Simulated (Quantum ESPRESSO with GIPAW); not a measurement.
# Solid-state NMR of BaF2 (Frankdicksonite) by GIPAW

Wanted: NMR shieldings for each site of BaF2 (Frankdicksonite).

Solid-state NMR of this phase has given these values. 19F isotropic shift -14.3 ppm, in “NMR parameters in alkali, alkaline earth and rare earth fluorides from first principle calculations” (2011; arXiv:1105.1645). Shifts are on the scales named with the reference lines below.

Program: Quantum ESPRESSO with GIPAW 8.0dev (patched build). Level of theory: DFT, PBEsol, plane-wave PAW (pslibrary 1.0.0 recipes), scalar-relativistic, GIPAW; a patched development version of the program. Results are calculated unless marked as measured.

**1. The structure**

Symmetry: Fm-3m, No. 225, cubic system. The conventional cell has a = 6.200 Å, b = 6.200 Å, c = 6.200 Å, α = 90.00°, β = 90.00°, γ = 90.00°. Ba has 8 F at 2.68 Å nearest. Nearest to F lie 4 Ba at 2.68 Å. Farther neighbours and most contacts between anions are not listed.

The cell is an entry of the Crystallography Open Database.

**2. The SCF step**

The shielding is a linear response of the occupied states, which this run provides. It is converged far beyond what an energy needs, since the response uses the wavefunctions themselves. No empty states are asked for: the response is solved without them. The mesh has a spacing of 0.36 Å⁻¹ at most. The PAW files were made with ld1.x from the pslibrary 1.0.0 recipes, with GIPAW reconstruction switched on (the recipe of F slightly mended, as the packaged one fails to give a sound file).

File scf.in:

```
&control
  calculation = 'scf'
  prefix = 'x'
  outdir = './tmp/'
  pseudo_dir = './'
/
&system
  ibrav = 0
  nat = 3
  ntyp = 2
  ecutwfc = 55
  ecutrho = 330
  nbnd = 12
/
&electrons
  conv_thr = 1.0d-10
  mixing_beta = 0.7
  electron_maxstep = 100
/
ATOMIC_SPECIES
  Ba 137.327 Ba.pbesol-spn-kjpaw_psl.1.0.0-gipaw.UPF
  F 18.998 F.pbesol-n-kjpaw_psl.1.0.0-gipaw.UPF
CELL_PARAMETERS angstrom
  0.00000000 3.10005000 3.10005000
  3.10005000 0.00000000 3.10005000
  3.10005000 3.10005000 0.00000000
ATOMIC_POSITIONS crystal
  Ba 0.00000000 0.00000000 0.00000000
  F 0.75000000 0.75000000 0.75000000
  F 0.25000000 0.25000000 0.25000000
K_POINTS automatic
  5 5 5 0 0 0
```

Started as:

```
> mpirun -np 4 pw.x -nk 4 -in scf.in > scf.out
```

Log:

```text
[...]
as large as its charge; the limit is 4.5
     Functions over the limit replaced by smooth ones with the moment of the charge, as mend_augmentation asks: 4
     This moves results (see INPUT_PW). Waves and levels in the save fit builds from 8.0dev_s219 on
     using ibrav=0 with symmetry is DISCOURAGED, use correct ibrav instead

     bravais-lattice index     =            0
     lattice parameter (alat)  =       8.2848  a.u.
     unit-cell volume          =     402.0987 (a.u.)^3
     number of atoms/cell      =            3
     number of atomic types    =            2
     number of electrons       =        24.00
     number of Kohn-Sham states=           12
     kinetic-energy cutoff     =      55.0000  Ry
     charge density cutoff     =     330.0000  Ry
     scf convergence threshold =      1.0E-10
     mixing beta               =       0.7000
     number of iterations used =            8  plain     mixing
     Exchange-correlation= SLA-PW-PSX-PSC
                           (   1   4  10   8   0   0   0)
[...]
Ba               10.00   137.32700     Ba( 1.00)
     F                 7.00    18.99800     F ( 1.00)

     48 Sym. Ops., with inversion, found
[...]
number of k points=    10
[...]
Dense  grid:    40821 G-vectors     FFT dimensions: (  48,  48,  48)

     Smooth grid:    22219 G-vectors     FFT dimensions: (  40,  40,  40)

     Check: negative core charge=   -0.000002

     Initial potential from superposition of free atoms

     starting charge      23.9843, renormalised to      24.0000
     Starting wfcs are   13 randomized atomic wfcs

     Self-consistent Calculation

     iteration #  1     ecut=    55.00 Ry     beta= 0.70
     Davidson diagonalization with overlap
     ethr =  1.00E-02,  avg # of iterations =  1.9

     total energy              =    -547.57215489 Ry
     estimated scf accuracy    <       0.44896802 Ry

     iteration #  2     ecut=    55.00 Ry     beta= 0.70
     Davidson diagonalization with overlap
     ethr =  1.87E-03,  avg # of iterations =  3.5

     total energy              =    -547.67542251 Ry
     estimated scf accuracy    <       0.68058982 Ry

     iteration #  3     ecut=    55.00 Ry     beta= 0.70
     Davidson diagonalization with overlap
     ethr =  1.87E-03,  avg # of iterations =  2.1

     total energy              =    -547.79796898 Ry
     estimated scf accuracy    <       0.00458814 Ry

[...]
total energy              =    -547.80345047 Ry
[...]
iteration # 10     ecut=    55.00 Ry     beta= 0.70
     Davidson diagonalization with overlap
     ethr =  2.03E-10,  avg # of iterations =  2.0

     total energy              =    -547.80345046 Ry
     estimated scf accuracy    <       0.00000004 Ry

     iteration # 11     ecut=    55.00 Ry     beta= 0.70
     Davidson diagonalization with overlap
     ethr =  1.72E-10,  avg # of iterations =  2.0

     End of self-consistent calculation
     [one-electron energies left out]

!    total energy              =    -547.80345047 Ry
     total all-electron energy =    -16663.808813 Ry
     estimated scf accuracy    <          3.1E-11 Ry

     The total energy is the sum of the following terms:
     one-electron contribution =     -55.91196692 Ry
     hartree contribution      =      43.13491034 Ry
     xc contribution           =     -39.22537619 Ry
     ewald contribution        =    -105.76021360 Ry
     one-center paw contrib.   =    -390.04080410 Ry

     convergence has been achieved in  11 iterations
[...]
JOB DONE.
```

Wall time 6.3 s (4 MPI ranks of Arm Neoverse V1, shared host); peak memory 0.44 GiB; 25 s of CPU time.

It converged in 11 cycles to an estimated accuracy of 3e-11 Ry, on 10 irreducible k-points.

**3. GIPAW: job nmr**

The job finds the current that a weak uniform field induces (applied as a long wave, q_gipaw) and the field that this current makes at each nucleus. On atoms with p or d valence electrons much of the paramagnetic part arises close to the nucleus, where the PAW partial waves rebuild the true states. pawproj makes the reconstruction use the PAW data sets' own projectors.

File nmr.in:

```
&inputgipaw
  job = 'nmr'
  prefix = 'x'
  tmp_dir = './tmp/'
  restart_mode = 'from_scratch'
  verbosity = 'low'
  q_gipaw = 0.01
  spline_ps = .true.
  conv_threshold = 1.0d-11
  use_nmr_macroscopic_shape = .false.
  pawproj(1) = .true.
  pawproj(2) = .true.
/
```

Started as:

```
> mpirun -np 4 gipaw.x -in nmr.in > nmr.out
```

Log:

```text
[banner, memory and clock lines left out]
[a note of our patched build left out]

     Parallelizing q-star over 1 images

     IMPORTANT: XC functional enforced from input :
     Exchange-correlation= PBESOL
                           (   1   4  10   8   0   0   0)
     Any further DFT definition will be discarded
     Please, verify this is what you really want

     In Ba.pbesol-spn-kjpaw_psl.1.0.0-gipaw.UPF the largest augmentation function (projectors 4 and 5, L = 2) is 20.3 times
     as large as its charge; the limit is 4.5
     Functions over the limit replaced by smooth ones with the moment of the charge, as in the saved run: 4

     Check: negative core charge=   -0.000002
[...]
projs nearly linearly dependent: l=0  n1,n2= 1, 2  s=  0.99040722
[...]
alpha_pv=     46.0924 eV

     spline_ps is .false., expect some extrapolation errors

     q-space interpolation up to    66.00 Rydberg

     GIPAW job: nmr
     NMR macroscopic correction: no
[...]
Computing the magnetic susceptibility     isolve=0    ethr=  0.1000E-10
     Starting from scratch
     k-point #    1 of    10      pool #  1    cpu time:       0.8
[...]
End of magnetic susceptibility calculation

     f-sum rule (1st term):
           -24.1333          0.0000          0.0000
            -0.0000        -24.1333          0.0000
             0.0000         -0.0000        -24.1333

     f-sum rule (2nd term):
            -0.4403          0.0000         -0.0000
             0.0000         -0.4403          0.0000
            -0.0000          0.0000         -0.4403

     f-sum rule (should be   -24.5692):
           -24.5736          0.0000          0.0000
            -0.0000        -24.5736          0.0000
             0.0000         -0.0000        -24.5736

[... susceptibilities left out ...]
     Contributions to the NMR chemical shifts: -------------------------------

     Macroscopic shape contribution in ppm:                    0.00
             0.0000          0.0000          0.0000
             0.0000          0.0000          0.0000
             0.0000          0.0000          0.0000

     Core contribution in ppm:

     Atom  1  Ba  pos: (  0.000000  0.000000  0.000000)  core sigma:        6128.20
     Atom  2  F   pos: (  1.060660  1.060660  1.060660)  core sigma:         305.83
     Atom  3  F   pos: (  0.353553  0.353553  0.353553)  core sigma:         305.83

     Bare contribution in ppm:

     Atom  1  Ba  pos: (  0.000000  0.000000  0.000000)  bare sigma:         104.86
[...]
Atom  2  F   pos: (  1.060660  1.060660  1.060660)  bare sigma:          58.51
[...]
Atom  3  F   pos: (  0.353553  0.353553  0.353553)  bare sigma:          58.51
[...]
Diamagnetic contribution in ppm:

     Atom  1  Ba  pos: (  0.000000  0.000000  0.000000)  dia sigma:         -38.42
[...]
Atom  2  F   pos: (  1.060660  1.060660  1.060660)  dia sigma:          42.95
[...]
Atom  3  F   pos: (  0.353553  0.353553  0.353553)  dia sigma:          42.95
[...]
Paramagnetic contribution in ppm:

     Atom  1  Ba  pos: (  0.000000  0.000000  0.000000)  para sigma:       -3341.28
[...]
Atom  2  F   pos: (  1.060660  1.060660  1.060660)  para sigma:          33.09
[...]
Atom  3  F   pos: (  0.353553  0.353553  0.353553)  para sigma:          33.09
[...]
Paramagnetic US occ-occ contribution in ppm:

     Atom  1  Ba  pos: (  0.000000  0.000000  0.000000)  para_oo sigma:         -13.61
[...]
Atom  2  F   pos: (  1.060660  1.060660  1.060660)  para_oo sigma:           1.43
[...]
Atom  3  F   pos: (  0.353553  0.353553  0.353553)  para_oo sigma:           1.43
[...]
Paramagnetic US L_R Q_R contribution in ppm:

     Atom  1  Ba  pos: (  0.000000  0.000000  0.000000)  para_lq sigma:        2393.48
[...]
Atom  2  F   pos: (  1.060660  1.060660  1.060660)  para_lq sigma:        -313.22
[...]
Atom  3  F   pos: (  0.353553  0.353553  0.353553)  para_lq sigma:        -313.22
[...]
Total NMR chemical shifts in ppm: ---------------------------------------
     (adopting the Simpson convention for anisotropy and asymmetry)-----------

     Atom  1  Ba  pos: (  0.000000  0.000000  0.000000)  Total sigma:        5233.24
          5233.2361          0.0000          0.0000
             0.0000       5233.2361          0.0000
             0.0000          0.0000       5233.2361

     Ba      1    anisotropy:     -0.00    eta:    0.0000
[...]
Atom  2  F   pos: (  1.060660  1.060660  1.060660)  Total sigma:         128.58
           128.5814         -0.0000          0.0000
            -0.0000        128.5814         -0.0000
            -0.0000         -0.0000        128.5814

     F       2    anisotropy:      0.00    eta:    0.0000
[...]
Atom  3  F   pos: (  0.353553  0.353553  0.353553)  Total sigma:         128.58
[... its tensor is left out ...]
```

It took 37 s on 4 MPI ranks; peak memory 0.33 GiB; 2.4 min of CPU time.

The f-sum rule is met to 0.0044 of 24.6 (0.02 %). Converged shieldings require that this miss be small, but a small miss does not prove them. This build smooths some augmentation functions of the files as it reads them, which, it says, moves results; by how much was not measured here.

From the symmetric part of each tensor, with principal values σ11 ≤ σ22 ≤ σ33: σ_iso is their mean, the span is σ33 − σ11 and the skew 3(σ_iso − σ22)/span. (gipaw.x prints an anisotropy in another convention.)

```csv
site,atom no.,atoms in cell,σ_iso (ppm),span (ppm),skew
Ba,1,1,5233,0,-
F,2,2,128.6,0.0,-
```

The macroscopic shape term is switched off. For a spherical sample the valence susceptibility of this run would add about 9 ppm to every site, a rough estimate, since the susceptibility converges slowly and lacks part of the PAW terms. Differences within the crystal don't depend on it, but shieldings of different compounds can't be compared to better than a few ppm without it.

Ba and F sit on cubic site symmetry, where the tensor must be isotropic.

How the isotropic values are made up (ppm). The core part is that of the free atom's core; bare is the current of the smooth valence states; the last two are what the PAW spheres add to the diamagnetic and the paramagnetic current:

```csv
site,core,bare,"reconstruction, dia","reconstruction, para"
Ba,6128.2,104.9,-38.4,-961.4
F,305.8,58.5,43.0,-278.7
```

**4. NMR parameters by site**

Spectra are read against a reference compound, and shifts rise as shieldings fall. A slope other than one corrects for the functional's tendency to overstate or understate differences of shielding.

Reference lines, from the same functional and files: 19F: δ = (81.4 − σ) / 1.311, zero at CFCl3, fitted to 13 measured values, from BaLiF3, CdF2, InF3, K3YF6, KF, LiF, MgF2, NaF and YF3 and others, with a scatter of 4.9 ppm r.m.s. (this compound left out) (CaF2 and ScF3 fall off this line, as semilocal functionals put their cations' empty d or f shells too low, and are left out), on σ without the shape term. Kinds of site that fitted badly were split off after the misses were seen, so the scatter is that of the points kept.

Covalently bonded atoms count as neighbours within 1.18 times the sum of their radii. Otherwise a cation's neighbours lie within 1.2 times its shortest bond (1.3 for large cations, each anion's radius taken off where they differ), and an anion's are the cations that count it.

```csv
site,atom no.,atoms in cell,surroundings,bonds (Å),δ_iso (ppm)
Ba,1,1,BaF8,2.685,-
F,2,2,bound to Ba4,2.685,-36.0
```

Simulated spectrum, 19F MAS at 30 kHz, 20 T (801.6 MHz), lines broadened by 2 ppm; rigid lattice, with dipolar and J couplings left out: a single narrow line at -36.0 ppm.

**5. Against experiment**

| quantity | site | measured | calculated | difference |
| --- | --- | --- | --- | --- |
| 19F isotropic shift (ppm) | F | -14.3 | -36.0 | -21.7 |

**6. Summary of results**

- 19F shift: -36.0 ppm
- 137Ba shielding without shape term: 5233 ppm

What this shows: 19F has one site (bound to Ba4), with isotropic shift -36.0 ppm. Verdict on the shifts: 19F poor, missed by 21.7 ppm at most, 4.4 times the scatter of its line. No sound run at another cutoff or mesh is at hand, so convergence rests on the f-sum rule and on experience with these files. Spin-orbit coupling is missing, which matters for Ba. The scalar-relativistic files are used with non-relativistic response operators, which weighs most on the heavy atoms' own shieldings. This build of gipaw.x prints that it is not audited and that its numbers are no references by themselves. It also reports spline_ps as false although the input sets it; why was not traced.

[Banner, clock, file and message-heading lines were taken out of the pw.x and gipaw.x logs.]

[Logs are printed without paths, hosts, clocks, repeated set-up lines and the standing remarks that a program may print on its own settings, such as how far it seeks lower states.]

[Hosts, paths, dates, database ids (printed as entryN), source tags and the programs' standing remarks are cut or masked in the printed files.]

[Where no reference line passes its bar on scatter, no shift is given, so a measured shift of this compound may stand uncompared.]
